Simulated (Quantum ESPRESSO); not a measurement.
# Magnetic state of Gd2SeO2 from several starts, part 2 of 2

Wanted: the moments of Gd2SeO2 and the energy of each order that was tried.

Quantum ESPRESSO 7.5; PBE with U = 6 eV on Gd f (atomic projectors); plane waves with SSSP 1.3 efficiency PBE potentials, no spin-orbit coupling.

So far, absolute magnetization (μB): step 2 (start 1: ferro ++) 14.3.

**3. Run 2, typed as antiferro +−**

pw.in reads:

```
&CONTROL
  calculation = 'scf'
  prefix = 'pwscf'
  outdir = './tmp'
  pseudo_dir = './pseudo'
  disk_io = 'nowf'
  tprnfor = .true.
  tstress = .true.
/
&SYSTEM
  ibrav = 0
  celldm(1) = 8
  nat = 5
  ntyp = 4
  ecutwfc = 55
  ecutrho = 440
  nbnd = 37
  occupations = 'smearing'
  smearing = 'fd'
  degauss = 0.00999582
  nspin = 2
  starting_magnetization(1) = 0.3889
  starting_magnetization(2) = -0.3889
  starting_magnetization(3) = 0
  starting_magnetization(4) = 0
/
&ELECTRONS
  conv_thr = 1d-08
  electron_maxstep = 150
  mixing_beta = 0.3
/
ATOMIC_SPECIES
Gd1   157.2500 Gd.paw.z_18.atompaw.wentzcovitch.v1.2.upf
Gd2   157.2500 Gd.paw.z_18.atompaw.wentzcovitch.v1.2.upf
Se     78.9710 Se_pbe_v1.uspp.F.UPF
O      15.9990 O.pbe-n-kjpaw_psl.0.1.UPF
CELL_PARAMETERS alat
   0.9148636600845    0.0000000000000    0.0000000000000
  -0.4574318300422    0.7922951706425    0.0000000000000
   0.0000000000000    0.0000000000000    1.6190228572731
ATOMIC_POSITIONS crystal
Gd1     0.3333333333    0.6666666667    0.2900000000
Gd2     0.6666666667    0.3333333333    0.7100000000
Se      0.0000000000    0.0000000000    0.0000000000
O       0.3333333333    0.6666666667    0.6200000000
O       0.6666666667    0.3333333333    0.3800000000
K_POINTS automatic
6 6 6 0 0 0
HUBBARD {atomic}
U Gd1-4f 6.0000
U Gd2-4f 6.0000
```

On the command line:

```
OMP_NUM_THREADS=1 mpirun -n 4 pw.x -nk 4 -in pw.in > pw.out
```

Log:

```text
[banner, memory and clock lines left out]
Program PWSCF v.7.5 starts

     file Gd.paw.z_18.atompaw.wentzcovitch.v1.2.upf: wavefunction(s)  6S 0P 5D 0D 4F 0F renormalized
     file Gd.paw.z_18.atompaw.wentzcovitch.v1.2.upf: wavefunction(s)  6S 0P 5D 0D 4F 0F renormalized
     file O.pbe-n-kjpaw_psl.0.1.UPF: wavefunction(s)  2P renormalized
     Message from routine setup:
     using ibrav=0 with symmetry is DISCOURAGED, use correct ibrav instead

     bravais-lattice index     =            0
     lattice parameter (alat)  =       8.0000  a.u.
     unit-cell volume          =     600.8504 (a.u.)^3
     number of atoms/cell      =            5
     number of atomic types    =            4
     number of electrons       =        54.00
     number of Kohn-Sham states=           37
     kinetic-energy cutoff     =      55.0000  Ry
     charge density cutoff     =     440.0000  Ry
     scf convergence threshold =      1.0E-08
     mixing beta               =       0.3000
     number of iterations used =            8  plain     mixing
     Exchange-correlation= SLA  PW   PBX  PBC
                           (   1   4   3   4   0   0   0)
     Hubbard projectors: atomic
     Hubbard parameters of DFT+U (Dudarev formulation) in eV:
     U(Gd1-4f) =  6.0000
     U(Gd2-4f) =  6.0000

     Internal variables: lda_plus_u =T, lda_plus_u_kind = 0

     Internal variables: orbital_resolved =F, hub_pot_fix =F, apply_U = F

     celldm(1)=   8.000000  celldm(2)=   0.000000  celldm(3)=   0.000000
     celldm(4)=   0.000000  celldm(5)=   0.000000  celldm(6)=   0.000000

     crystal axes: (cart. coord. in units of alat)
               a(1) = (   0.914864   0.000000   0.000000 )
               a(2) = (  -0.457432   0.792295   0.000000 )
               a(3) = (   0.000000   0.000000   1.619023 )

     reciprocal axes: (cart. coord. in units 2 pi/alat)
               b(1) = (  1.093059  0.631078 -0.000000 )
               b(2) = (  0.000000  1.262156  0.000000 )
               b(3) = (  0.000000 -0.000000  0.617657 )

     PseudoPot. # 1 for Gd read from file:
     Gd.paw.z_18.atompaw.wentzcovitch.v1.2.upf
     Pseudo is Projector augmented-wave + core cor, Zval = 18.0

     PseudoPot. # 2 for Gd read from file:
     Gd.paw.z_18.atompaw.wentzcovitch.v1.2.upf
     Pseudo is Projector augmented-wave + core cor, Zval = 18.0

     PseudoPot. # 3 for Se read from file:
     Se_pbe_v1.uspp.F.UPF
     Pseudo is Ultrasoft + core correction, Zval =  6.0

     PseudoPot. # 4 for O  read from file:
     O.pbe-n-kjpaw_psl.0.1.UPF
     Pseudo is Projector augmented-wave + core cor, Zval =  6.0

     atomic species   valence    mass     pseudopotential
     Gd1              18.00   157.25000     Gd( 1.00)
     Gd2              18.00   157.25000     Gd( 1.00)
     Se                6.00    78.97100     Se( 1.00)
     O                 6.00    15.99900     O ( 1.00)

     Starting magnetic structure
     atomic species   magnetization
     Gd1             0.389
     Gd2            -0.389
     Se              0.000
     O               0.000

      6 Sym. Ops. (no inversion) found

   Cartesian axes

     site n.     atom                  positions (alat units)
         1        Gd1    tau(   1) = (  -0.0000000   0.5281968   0.4695166  )
         2        Gd2    tau(   2) = (   0.4574318   0.2640984   1.1495062  )
         3        Se     tau(   3) = (   0.0000000   0.0000000   0.0000000  )
         4        O      tau(   4) = (  -0.0000000   0.5281968   1.0037942  )
         5        O      tau(   5) = (   0.4574318   0.2640984   0.6152287  )

     number of k points=    34  Fermi-Dirac smearing, width (Ry)=  0.0100
                       cart. coord. in units 2pi/alat
        k(    1) = (   0.0000000   0.0000000   0.0000000), wk =   0.0046296
        k(    2) = (   0.0000000   0.0000000   0.1029428), wk =   0.0092593
        k(    3) = (   0.0000000   0.0000000   0.2058855), wk =   0.0092593
        k(    4) = (   0.0000000   0.0000000  -0.3088283), wk =   0.0046296
        k(    5) = (   0.0000000   0.2103593   0.0000000), wk =   0.0277778
        [... 29 further k-points ...]

     Dense  grid:    93729 G-vectors     FFT dimensions: (  50,  50,  90)

     Smooth grid:    33109 G-vectors     FFT dimensions: (  36,  36,  64)

     Generating pointlists ...
     new r_m :   0.2204 (alat units)  1.7631 (a.u.) for type    1
     new r_m :   0.2204 (alat units)  1.7631 (a.u.) for type    2
     new r_m :   0.2915 (alat units)  2.3321 (a.u.) for type    3
     new r_m :   0.2204 (alat units)  1.7631 (a.u.) for type    4

     Initial potential from superposition of free atoms

     starting charge      53.9896, renormalised to      54.0000

     STARTING HUBBARD OCCUPATIONS:

     =================== HUBBARD OCCUPATIONS ===================
     ------------------------ ATOM    1 ------------------------
     Tr[ns(  1)] (up, down, total) =   7.00000  0.00000  7.00000
     Atomic magnetic moment for atom   1 =   7.00000
     [... lines left out ...]
     ------------------------ ATOM    2 ------------------------
     Tr[ns(  2)] (up, down, total) =   0.00000  7.00000  7.00000
     Atomic magnetic moment for atom   2 =  -7.00000
     [... lines left out ...]
     Number of occupied Hubbard levels =   14.0000

     Atomic wfc used for Hubbard projectors are NOT orthogonalized

     Starting wfcs are   76 randomized atomic wfcs
     Checking if some PAW data can be deallocated...

     Self-consistent Calculation

     iteration #  1     ecut=    55.00 Ry     beta= 0.30
     Davidson diagonalization with overlap
     ethr =  1.00E-02,  avg # of iterations =  2.0

     =================== HUBBARD OCCUPATIONS ===================
     ------------------------ ATOM    1 ------------------------
     Tr[ns(  1)] (up, down, total) =   7.00047  0.04369  7.04417
     Atomic magnetic moment for atom   1 =   6.95678
     [... lines left out ...]
     ------------------------ ATOM    2 ------------------------
     Tr[ns(  2)] (up, down, total) =   0.04248  7.00015  7.04263
     Atomic magnetic moment for atom   2 =  -6.95767
     [... lines left out ...]
     Number of occupied Hubbard levels =   14.0868

     total energy              =   -1495.18603442 Ry
     estimated scf accuracy    <       1.79867631 Ry

     total magnetization       =     0.00 Bohr mag/cell
     absolute magnetization    =    14.49 Bohr mag/cell

     iteration #  2     ecut=    55.00 Ry     beta= 0.30
     Davidson diagonalization with overlap
     ethr =  3.33E-03,  avg # of iterations =  2.0

     total energy              =   -1495.58304162 Ry
     estimated scf accuracy    <       0.29702632 Ry

     total magnetization       =    -0.00 Bohr mag/cell
     absolute magnetization    =    14.57 Bohr mag/cell

     [... further iterations left out ...]

     iteration # 13     ecut=    55.00 Ry     beta= 0.30
     Davidson diagonalization with overlap
     ethr =  1.10E-09,  avg # of iterations =  3.5

     total energy              =   -1495.71935512 Ry
     estimated scf accuracy    <       0.00000009 Ry

     total magnetization       =    -0.00 Bohr mag/cell
     absolute magnetization    =    14.24 Bohr mag/cell

     iteration # 14     ecut=    55.00 Ry     beta= 0.30
     Davidson diagonalization with overlap
     ethr =  1.70E-10,  avg # of iterations =  6.6

     Magnetic moment per site  (integrated on atomic sphere of radius R)
     atom   1 (R=0.220)  charge= 13.6610  magn=  6.8458
     atom   2 (R=0.220)  charge= 13.6610  magn= -6.8458
     atom   3 (R=0.292)  charge=  5.1259  magn=  0.0000
     atom   4 (R=0.220)  charge=  6.0861  magn=  0.0211
     atom   5 (R=0.220)  charge=  6.0861  magn= -0.0211

     End of self-consistent calculation

     =================== HUBBARD OCCUPATIONS ===================
     ------------------------ ATOM    1 ------------------------
     Tr[ns(  1)] (up, down, total) =   7.00155  0.06205  7.06360
     Atomic magnetic moment for atom   1 =   6.93950
     [... lines left out ...]
     ------------------------ ATOM    2 ------------------------
     Tr[ns(  2)] (up, down, total) =   0.06205  7.00155  7.06360
     Atomic magnetic moment for atom   2 =  -6.93950
     [... lines left out ...]
     Number of occupied Hubbard levels =   14.1272

     [... lines left out ...]
     the Fermi energy is    12.5947 ev

!    total energy              =   -1495.71935519 Ry
     estimated scf accuracy    <          1.8E-09 Ry
     smearing contrib. (-TS)   =      -0.00000430 Ry
     internal energy E=F+TS    =   -1495.71935089 Ry

     The total energy is F=E-TS. E is the sum of the following terms:
     one-electron contribution =    -246.56989045 Ry
     hartree contribution      =     162.23706086 Ry
     xc contribution           =     -92.26038578 Ry
     ewald contribution        =    -368.97061074 Ry
     Hubbard energy            =       0.02639917 Ry
     one-center paw contrib.   =    -950.18192394 Ry

     total magnetization       =    -0.00 Bohr mag/cell
     absolute magnetization    =    14.24 Bohr mag/cell

     convergence has been achieved in  14 iterations

     Forces acting on atoms (cartesian axes, Ry/au):

     atom    1 type  1   force =     0.00000000   -0.00000000   -0.01216716
     atom    2 type  2   force =     0.00000000    0.00000000    0.01215302
     atom    3 type  3   force =     0.00000000   -0.00000000    0.00000517
     atom    4 type  4   force =     0.00000000    0.00000000    0.02048829
     atom    5 type  4   force =     0.00000000    0.00000000   -0.02047932

     Total force =     0.033688     Total SCF correction =     0.000050

     Computing stress (Cartesian axis) and pressure

          total   stress  (Ry/bohr**3)                   (kbar)     P=       54.67
   0.00034849  -0.00000000   0.00000000           51.26       -0.00        0.00
  -0.00000000   0.00034849   0.00000000           -0.00       51.26        0.00
   0.00000000   0.00000000   0.00041791            0.00        0.00       61.48
```

Elapsed: 2.7 min, on 4 MPI ranks of Intel Xeon 6975P-C (Granite Rapids), shared host; peak memory 1.6 GiB.

Spin moment in the atom's sphere by atom:

```csv
atom,spin moment in the atom's sphere (μB)
Gd1,6.85
Gd2,-6.85
Se3,0.00
O4,0.02
O5,-0.02
```

Read from the output:

| Quantity | Value |
| --- | --- |
| smearing term TS | 5.85e-5 eV |
| pressure | 5.467 GPa |
| magnetization | 0 μB |
| absolute magnetization | 14.24 μB |
| final state | antiferromagnetic |

**4. Start 3: no spin polarisation**

pw.in reads:

```
&CONTROL
  calculation = 'scf'
  prefix = 'pwscf'
  outdir = './tmp'
  pseudo_dir = './pseudo'
  disk_io = 'nowf'
  tprnfor = .true.
  tstress = .true.
/
&SYSTEM
  ibrav = 0
  celldm(1) = 8
  nat = 5
  ntyp = 3
  ecutwfc = 55
  ecutrho = 440
  nbnd = 37
  occupations = 'smearing'
  smearing = 'fd'
  degauss = 0.00999582
/
&ELECTRONS
  conv_thr = 1d-08
  electron_maxstep = 150
  mixing_beta = 0.3
/
ATOMIC_SPECIES
Gd    157.2500 Gd.paw.z_18.atompaw.wentzcovitch.v1.2.upf
Se     78.9710 Se_pbe_v1.uspp.F.UPF
O      15.9990 O.pbe-n-kjpaw_psl.0.1.UPF
CELL_PARAMETERS alat
   0.9148636600845    0.0000000000000    0.0000000000000
  -0.4574318300422    0.7922951706425    0.0000000000000
   0.0000000000000    0.0000000000000    1.6190228572731
ATOMIC_POSITIONS crystal
Gd      0.3333333333    0.6666666667    0.2900000000
Gd      0.6666666667    0.3333333333    0.7100000000
Se      0.0000000000    0.0000000000    0.0000000000
O       0.3333333333    0.6666666667    0.6200000000
O       0.6666666667    0.3333333333    0.3800000000
K_POINTS automatic
6 6 6 0 0 0
HUBBARD {atomic}
U Gd-4f 6.0000
```

Log:

```text
     [... lines left out ...]
Program PWSCF v.7.5 starts
     [... lines left out ...]
     number of atoms/cell      =            5
     [... lines left out ...]
     number of electrons       =        54.00
     number of Kohn-Sham states=           37
     kinetic-energy cutoff     =      55.0000  Ry
     charge density cutoff     =     440.0000  Ry
     scf convergence threshold =      1.0E-08
     [... lines left out ...]
     12 Sym. Ops., with inversion, found
     [... lines left out ...]
     number of k points=    34  Fermi-Dirac smearing, width (Ry)=  0.0100
     [... lines left out ...]
     iteration # 50     ecut=    55.00 Ry     beta= 0.30
     [... lines left out ...]
     Tr[ns(  1)] =   7.34723
     [... lines left out ...]
     Tr[ns(  2)] =   7.34723
     [... lines left out ...]
     the Fermi energy is    11.2250 ev
!    total energy              =   -1493.65822417 Ry
     estimated scf accuracy    <          1.9E-09 Ry
     smearing contrib. (-TS)   =      -0.09145248 Ry
     [... lines left out ...]
     convergence has been achieved in  50 iterations
     [... lines left out ...]
     Total force =     0.039991     Total SCF correction =     0.000214
     [... lines left out ...]
          total   stress  (Ry/bohr**3)                   (kbar)     P=       33.25
     [... lines left out ...]
```

Wall time 3.7 min (4 MPI ranks); peak memory 1.4 GiB.

Read from the output:

- smearing term TS: 1.244 eV
- pressure: 3.325 GPa
- final state: non-magnetic (no spin polarisation)

**5. Energies of the orders**

An order is kept where moments of 0.15 μB or more survive with the typed signs; meshes match where a doubled cell samples the same k points as the first cell.

Orders:

```csv
start,final state,typed order kept,energy over the lowest (meV a seeded atom),largest site moment (μB),net moment (μB a cell of the first run),mesh matched,CPU time (s)
ferro ++,ferromagnetic,yes,2.704,6.843,14,yes,516.1
antiferro +-,antiferromagnetic,yes,0,6.846,0,yes,656.5
no spin polarisation,non-magnetic,-,14022,0,0,yes,874.8
```

**6. Occupations of the corrected shells in the lowest state**

Occupations of the Hubbard shells:

```csv
block,type,shell,spin,electrons,occupation numbers
1,Gd1,4f,up,7.002,0.999 1.000 1.000 1.000 1.000 1.000 1.001
1,Gd1,4f,down,0.062,0.006 0.007 0.007 0.007 0.009 0.009 0.017
2,Gd2,4f,up,0.062,0.006 0.007 0.007 0.007 0.009 0.009 0.017
2,Gd2,4f,down,7.002,0.999 1.000 1.000 1.000 1.000 1.000 1.001
```

**7. Results**

```
lowest state found                       : antiferromagnetic (from antiferro +-)
largest site moment                      : 6.85 μB
next state with moments                  : ferromagnetic, 2.70 meV a seeded atom higher
state without moments (under the same U) : 14022 meV a seeded atom higher
```

The two lowest states lie so close that the mesh, the smearing, the functional or spin–orbit coupling could swap them. Under a U the spinless run pays the Hubbard penalty of a partly filled shell, so its energy overstates what forming the moments gains. This is the lowest of 3 collinear or spinless starts, no proof of the ground state. The 4f shell is half filled, so the spin-only picture is fair. Energies are free energies at an electronic temperature of 1580 K, which lowers moments and differences where the moments are itinerant. In another run degenerate orbitals of a corrected shell are partly filled, so under the U its energy may be too high.

[Logs and program files are shortened in this print: banners, set-up blocks, solver, clock and traceback lines can be left out without a mark of their own.]

[Logs are printed without paths, hosts, clocks, repeated set-up lines and the standing remarks that a program may print on its own settings, such as how far it seeks lower states.]

[Hosts, paths, dates, database ids (printed as entryN), source tags and the programs' standing remarks are cut or masked in the printed files.]

[Where a cell is said to come from a database of computed structures, the database is the Materials Project.]
